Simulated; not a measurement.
# One crystal, many levels of theory: CaSnO3 (R-3), part 2 of 2

Wanted: a ladder of band gaps for CaSnO3 (R-3), from density functionals to G0W0.

Density functionals, hybrids and G0W0, plane waves, PAW. Known limits of the many-body steps: finite bands, screening cutoff and k mesh; no spin-orbit coupling in G0W0.

So far. Step 5 (PBE0 on the 4×4×4 mesh): Over mesh and listed points the gap is 5.757 eV, from k = (0.167, 0.333, -0.167) to k = Γ. The least direct gap found is 6.060 eV, at k = Γ. On the 4×4×4 mesh alone the same run gives 5.767 eV, so that mesh misses an edge of PBE0: 5.767 − 5.757 = +0.010 eV. PBE0 against HSE06: 5.757 − 5.028 = +0.729 eV, with the same mesh, files and cutoff, and both edges at the same k points.

In doubt: masses and optical values from hybrid runs of this build are listed as unsure (steps 7, 8), which bears on the screening that GW takes from such a start.

## Step 7: G0W0@HSE06, 4×4×4 mesh, 853 empty bands, screening to 200 eV

This step: G0W0 on HSE06, plane waves, PAW.

The input, input.yaml:

```yaml
crystal:
  lattice:
    - [2.7435189152, 1.5839713842, 5.0955018022]
    - [-2.7435189152, 1.5839713842, 5.0955018022]
    - [0.0, -3.1679427685, 5.0955018022]
  atoms:
    - { symbol: Ca, position: [0.633, 0.633, 0.633] }
    - { symbol: Ca, position: [0.367, 0.367, 0.367] }
    - { symbol: Sn, position: [0.8447, 0.8447, 0.8447] }
    - { symbol: Sn, position: [0.1553, 0.1553, 0.1553] }
    - { symbol: O, position: [0.8, 0.04, 0.447] }
    - { symbol: O, position: [0.04, 0.447, 0.8] }
    - { symbol: O, position: [0.447, 0.8, 0.04] }
    - { symbol: O, position: [0.2, 0.96, 0.553] }
    - { symbol: O, position: [0.96, 0.553, 0.2] }
    - { symbol: O, position: [0.553, 0.2, 0.96] }
kpoints:
  mp_grid: { grid: [4, 4, 4] }
hamiltonian:
  xc: hse06
scf:
  occupations: { method: fixed }
gw:
  n_empty_bands: 853
  ecut_chi: 200.0
  qp_bands: [v3, c3]
  qp_kpoints: band_edges
  screening: { model: contour_deformation }
```

Launch:

```
dft run input.yaml --threads 3 --pin off --max-ram 64512MiB --backend cuda --events-out ev --progress --plain --runs-dir out --devices 1 --max-vram 24GiB  # rebuilt from the run's record
```

Numbers of over 12 decimals in the logs are rounded to 6 here.

The program printed:

```text
GPUs: using 1 of 1 available (devices: 1).
[...]
GPU FFT provider: cuFFT
GPU libraries: cuBLAS 13.8.2, cuFFT 12.4.0, cuSOLVER 12.3.4
Crystal: 10 atoms, lattice volume = 132.860 Å³
Basis set: ecut = 420 eV, 2579 PW (Γ)
Bands: 52, of which v1, the nominal top of the filled ones, is band 42 counted from 1 (41 counted from 0)
Symmetry: 6 space group operations
[...]
k-points: 14 of 64
[...]
1    40      6.2739   -26.1329     3.8050   -21.8604  0.7974     5.8044     5.8063  root
     1    41      6.3730   -26.1769     3.7130   -22.0036  0.7978     5.9108     5.9126  root
[...]
13    42      6.3980   -26.4898     3.6969   -22.3429  0.7983     5.9464     5.9481  root
    13    43     13.1334   -12.7579    -3.7850   -17.2581  0.8453    13.8512    13.8487  root
    13    44     14.8588    -9.5171    -3.7355   -13.8222  0.8491    15.4302    15.4284  root
    13    45     15.6716    -7.9690    -4.5981   -13.9072  0.8451    17.0264    17.0117  root
[key lines of the parts left out:]
Free energy (F): -19102.717603 eV
Fermi energy:    6.584002 eV
```

It took 4.7 min on 1 × NVIDIA H100 80GB HBM3 (shared by 3 runs) with 3 threads of AMD EPYC 7R13 (Zen 3), shared host; peak memory 4.2 GiB; 6.7 min of CPU time.

This step gave:

| Quantity | Value |
| --- | --- |
| bands summed | 895 |
| RPA ε∞ on this mesh (eigenvalues) | 2.758, 3.019, 3.019 |
| plane waves in the screening matrix | 851 |
| G0W0 gap over the corrected points | 5.981 eV |
| k of the valence top | 0, 0.25, 0.25 |
| k of the conduction bottom | 0, 0, 0 |
| starting gap on the mesh | 5.038 eV |
| Z at the valence top | 0.7981 |
| Z at the conduction bottom | 0.8581 |
| least direct G0W0 gap over the corrected points | 6.299 eV |

Over all 14 irreducible mesh points the G0W0 gap is 5.981 eV, from k = (0.000, 0.250, 0.250) to k = Γ. The HSE06 gap of this run on the mesh is 5.038 eV. The two states that bound the G0W0 gap lie that far apart at the start, so the correction of the gap is 5.981 − 5.038 = +0.943 eV. G0W0@HSE06 against G0W0@LDA with 895 bands: 5.981 − 5.184 = +0.797 eV, with the same mesh, files and cutoffs, and both edges at the same k points.

## Step 8: G0W0@PBE0, 4×4×4 mesh, 853 empty bands, screening to 200 eV

This step: G0W0 on PBE0, plane waves, PAW.

Changes to input.yaml since step 7:

```diff
@@ -19,3 +19,3 @@
 hamiltonian:
-  xc: hse06
+  xc: pbe0
 scf:
```

The program printed:

```text
GPUs: using 1 of 1 available (devices: 1).
[...]
GPU FFT provider: cuFFT
GPU libraries: cuBLAS 13.8.2, cuFFT 12.4.0, cuSOLVER 12.3.4
Crystal: 10 atoms, lattice volume = 132.860 Å³
Basis set: ecut = 420 eV, 2579 PW (Γ)
Bands: 52, of which v1, the nominal top of the filled ones, is band 42 counted from 1 (41 counted from 0)
Symmetry: 6 space group operations
[...]
k-points: 14 of 64
[...]
1    40      5.8705   -26.1382     3.6685   -22.2688  0.8075     5.6694     5.6697  root
     1    41      5.9710   -26.1890     3.5727   -22.4247  0.8078     5.7791     5.7794  root
[...]
13    42      5.9996   -26.4980     3.5616   -22.7526  0.8083     5.8154     5.8157  root
    13    43     13.4922   -12.7351    -3.7020   -16.8767  0.8532    13.9327    13.9319  root
    13    44     15.2147    -9.4890    -3.6399   -13.4354  0.8571    15.5217    15.5211  root
    13    45     16.0529    -7.2955    -4.0567   -12.0889  0.8574    16.7931    16.7897  root
[key lines of the parts left out:]
Free energy (F): -19102.264614 eV
Fermi energy:    6.183217 eV
```

Run time: 3.3 min. Hardware: 1 × NVIDIA H100 80GB HBM3 (shared by 3 runs) with 3 threads; peak memory 4.2 GiB.

Numbers from this step:

| Quantity | Value |
| --- | --- |
| bands summed | 895 |
| RPA ε∞ on this mesh (eigenvalues) | 2.659, 2.897, 2.897 |
| plane waves in the screening matrix | 851 |
| G0W0 gap over the corrected points | 6.189 eV |
| k of the valence top | 0, 0.25, 0.25 |
| k of the conduction bottom | 0, 0, 0 |
| starting gap on the mesh | 5.767 eV |
| Z at the valence top | 0.8080 |
| Z at the conduction bottom | 0.8655 |
| least direct G0W0 gap over the corrected points | 6.508 eV |

Over all 14 irreducible mesh points the G0W0 gap is 6.189 eV, from k = (0.000, 0.250, 0.250) to k = Γ. The PBE0 gap of this run on the mesh is 5.767 eV. The two states that bound the G0W0 gap lie that far apart at the start, so the correction of the gap is 6.189 − 5.767 = +0.422 eV. G0W0@PBE0 against G0W0@HSE06 with 895 bands: 6.189 − 5.981 = +0.208 eV, with the same mesh, files and cutoffs, and both edges at the same k points.

## Step 9: All levels together

Each gap is the least one over the points named; times are wall times on shared hosts, not benchmarks. A G0W0 time includes the run's own self-consistent start. Runs with listed points see these and the mesh alone, so an edge that moves elsewhere is missed. Rows marked * are further runs, not shown as steps, whose inputs differ from the G0W0 step on the same start in the columns given; solver thresholds can differ too.

```csv
level,mesh,"files, cutoff","bands summed, screening",points,gap (eV),valence top,conduction bottom,least direct gap (eV),time
LDA,6×6×6,"soft_2 PAW, 420 eV",-,mesh and path,3.240,"(0.167, 0.333, -0.167)",Γ,3.586,2.4 s
LDA+SOC,6×6×6,"soft_2 PAW, 420 eV",-,mesh and listed points,3.243,"(0.167, 0.333, -0.167)",Γ,3.583,6.8 s
HSE06,4×4×4,"soft_2 PAW, 420 eV",-,mesh and listed points,5.028,"(0.167, 0.333, -0.167)",Γ,5.331,36 s
PBE0,4×4×4,"soft_2 PAW, 420 eV",-,mesh and listed points,5.757,"(0.167, 0.333, -0.167)",Γ,6.060,57 s
G0W0@LDA*,4×4×4,"soft_2 PAW, 420 eV","182, 60 eV",all 14 irreducible mesh points,4.957,"(0.000, 0.250, 0.250)",Γ,5.270,16 s
G0W0@LDA*,4×4×4,"soft_2 PAW, 420 eV","438, 120 eV",all 14 irreducible mesh points,5.091,"(0.000, 0.250, 0.250)",Γ,5.409,23 s
G0W0@LDA,4×4×4,"soft_2 PAW, 420 eV","895, 200 eV",all 14 irreducible mesh points,5.184,"(0.000, 0.250, 0.250)",Γ,5.495,86 s
G0W0@LDA*,2×2×2,"soft_2 PAW, 420 eV","438, 120 eV",all 4 irreducible mesh points,5.291,"(-0.500, -0.500, -0.500)",Γ,5.416,5.2 s
G0W0@HSE06,4×4×4,"soft_2 PAW, 420 eV","895, 200 eV",all 14 irreducible mesh points,5.981,"(0.000, 0.250, 0.250)",Γ,6.299,4.7 min
G0W0@PBE0,4×4×4,"soft_2 PAW, 420 eV","895, 200 eV",all 14 irreducible mesh points,6.189,"(0.000, 0.250, 0.250)",Γ,6.508,3.3 min
```

## Step 10: What came out

| Quantity | Value |
| --- | --- |
| LDA, over mesh and path | 3.240 eV |
| LDA+SOC, over mesh and listed points | 3.243 eV |
| HSE06, over mesh and listed points | 5.028 eV |
| PBE0, over mesh and listed points | 5.757 eV |
| G0W0@LDA (895 bands, 4×4×4), over all 14 irreducible mesh points | 5.184 eV |
| G0W0@HSE06, over all 14 irreducible mesh points | 5.981 eV |
| G0W0@PBE0, over all 14 irreducible mesh points | 6.189 eV |
| known limits | finite bands, screening cutoff and k mesh; no spin-orbit coupling in G0W0 |

In words: The rows run from 3.240 eV (LDA) to 6.189 eV (G0W0@PBE0). They differ in mesh, bands and screening cutoff of G0W0 and the points over which the gap was sought as well as in level, so only pairs that share these are like for like. LDA+SOC against LDA: 3.243 − 3.240 = +0.003 eV, with the same mesh, set of files (read in its fully relativistic form for the spin-orbit run) and cutoff, and both edges at the same k points. The spin-orbit run sees mesh and listed points alone, so its gap is an upper bound: the coupling can move an edge off these points, and the change over the zone, its sign included where it is small, is not known. PBE0 against HSE06: 5.757 − 5.028 = +0.729 eV, with the same mesh, files and cutoff, and both edges at the same k points. G0W0@HSE06 against G0W0@LDA with 895 bands: 5.981 − 5.184 = +0.797 eV, with the same mesh, files and cutoffs, and both edges at the same k points. G0W0@PBE0 against G0W0@HSE06 with 895 bands: 6.189 − 5.981 = +0.208 eV, with the same mesh, files and cutoffs, and both edges at the same k points. G0W0@LDA (895 bands, 4×4×4) moves the gap of its own start on the mesh by 5.184 − 3.268 = +1.916 eV, with other states at the edges (they lie 3.279 eV apart at the start). Over mesh and path, LDA puts the valence top at k = (0.167, 0.333, -0.167), where no G0W0 correction was computed. The G0W0 gap over the whole zone is therefore not known from this run; at its settings it can only be equal to or under the 5.184 eV found, and no correction is carried over from another point. For the start itself the gap is 3.240 eV over mesh and path and 3.268 eV on the mesh of the G0W0 run, in runs that differ in mesh (6×6×6 and 4×4×4). G0W0@HSE06 moves the gap of its own start on the mesh by 5.981 − 5.038 = +0.943 eV, between the same two levels. Over mesh and listed points, HSE06 puts the valence top at k = (0.167, 0.333, -0.167), where no G0W0 correction was computed. The G0W0 gap over the whole zone is therefore not known from this run; at its settings it can only be equal to or under the 5.981 eV found, and no correction is carried over from another point. For the start itself the gap is 5.028 eV over mesh and listed points and 5.038 eV on the mesh of the G0W0 run. G0W0@PBE0 moves the gap of its own start on the mesh by 6.189 − 5.767 = +0.422 eV, between the same two levels. Over mesh and listed points, PBE0 puts the valence top at k = (0.167, 0.333, -0.167), where no G0W0 correction was computed. The G0W0 gap over the whole zone is therefore not known from this run; at its settings it can only be equal to or under the 6.189 eV found, and no correction is carried over from another point. For the start itself the gap is 5.757 eV over mesh and listed points and 5.767 eV on the mesh of the G0W0 run. What spin-orbit coupling does to the G0W0 levels was not computed, so no sum with the G0W0 gap is formed. For G0W0@LDA: from 182 bands and 60 eV to 895 bands and 200 eV the gap moves by 5.184 − 4.957 = +0.227 eV (rung by rung 4.957, 5.091, 5.184 eV); bands and screening cutoff rise together, so their parts are not told apart. A line in one over the bands through the two highest rungs gives 5.184 + (5.184 − 5.091) × 438 / (895 − 438) = 5.273 eV, and through the pair below 5.091 + (5.091 − 4.957) × 182 / (438 − 182) = 5.186 eV. The two differ by 0.087 eV, not under the 0.030 eV asked, so the law does not hold well over these rungs and the limit is not known. The other G0W0 rows are shown at one basis each (895 bands), so their distance from the limit is not known here. With the 2×2×2 mesh in place of the 4×4×4 mesh and all else as in the G0W0@LDA row with 438 bands, the gap differs by 5.291 − 5.091 = +0.200 eV, and that of the start by 3.448 − 3.268 = +0.180 eV; an edge lies at another k point, so this need not be the shift of one pair of states. The G0W0 runs are scalar-relativistic. G0W0@LDA runs of this series with other atomic data on the same mesh, not shown as steps, give 5.287 eV (hard PAW, 930 eV, 1314 bands, screening to 260 eV); where bands and cutoffs differ too, the part of the files is not isolated.

[Paths, hosts, dates, memory and timing lines, banners, echoed tables and standing remarks are left out of the program output.]

[Logs are printed without paths, hosts, clocks, repeated set-up lines and the standing remarks that a program may print on its own settings, such as how far it seeks lower states.]

[Runs of the session that timed out or met a known fault of the program may be left out.]

[Cells called generated may have been cut or substituted from an entry of the Crystallography Open Database or the Materials Project.]

[Hosts, paths, dates, database ids (printed as entryN), source tags and the programs' standing remarks are cut or masked in the printed files.]

[Where an RPA ε∞ is given, it is that of the G0W0 mesh and is not shown converged in it. Names of k-points follow the symmetry that the program found, which can be lower than the space group named. Band edges on a path are those of the sampled points; other points can move an edge, and change direct to indirect where valleys lie close.]

[Hybrid gaps are those of their k-mesh and are not shown converged in it.]
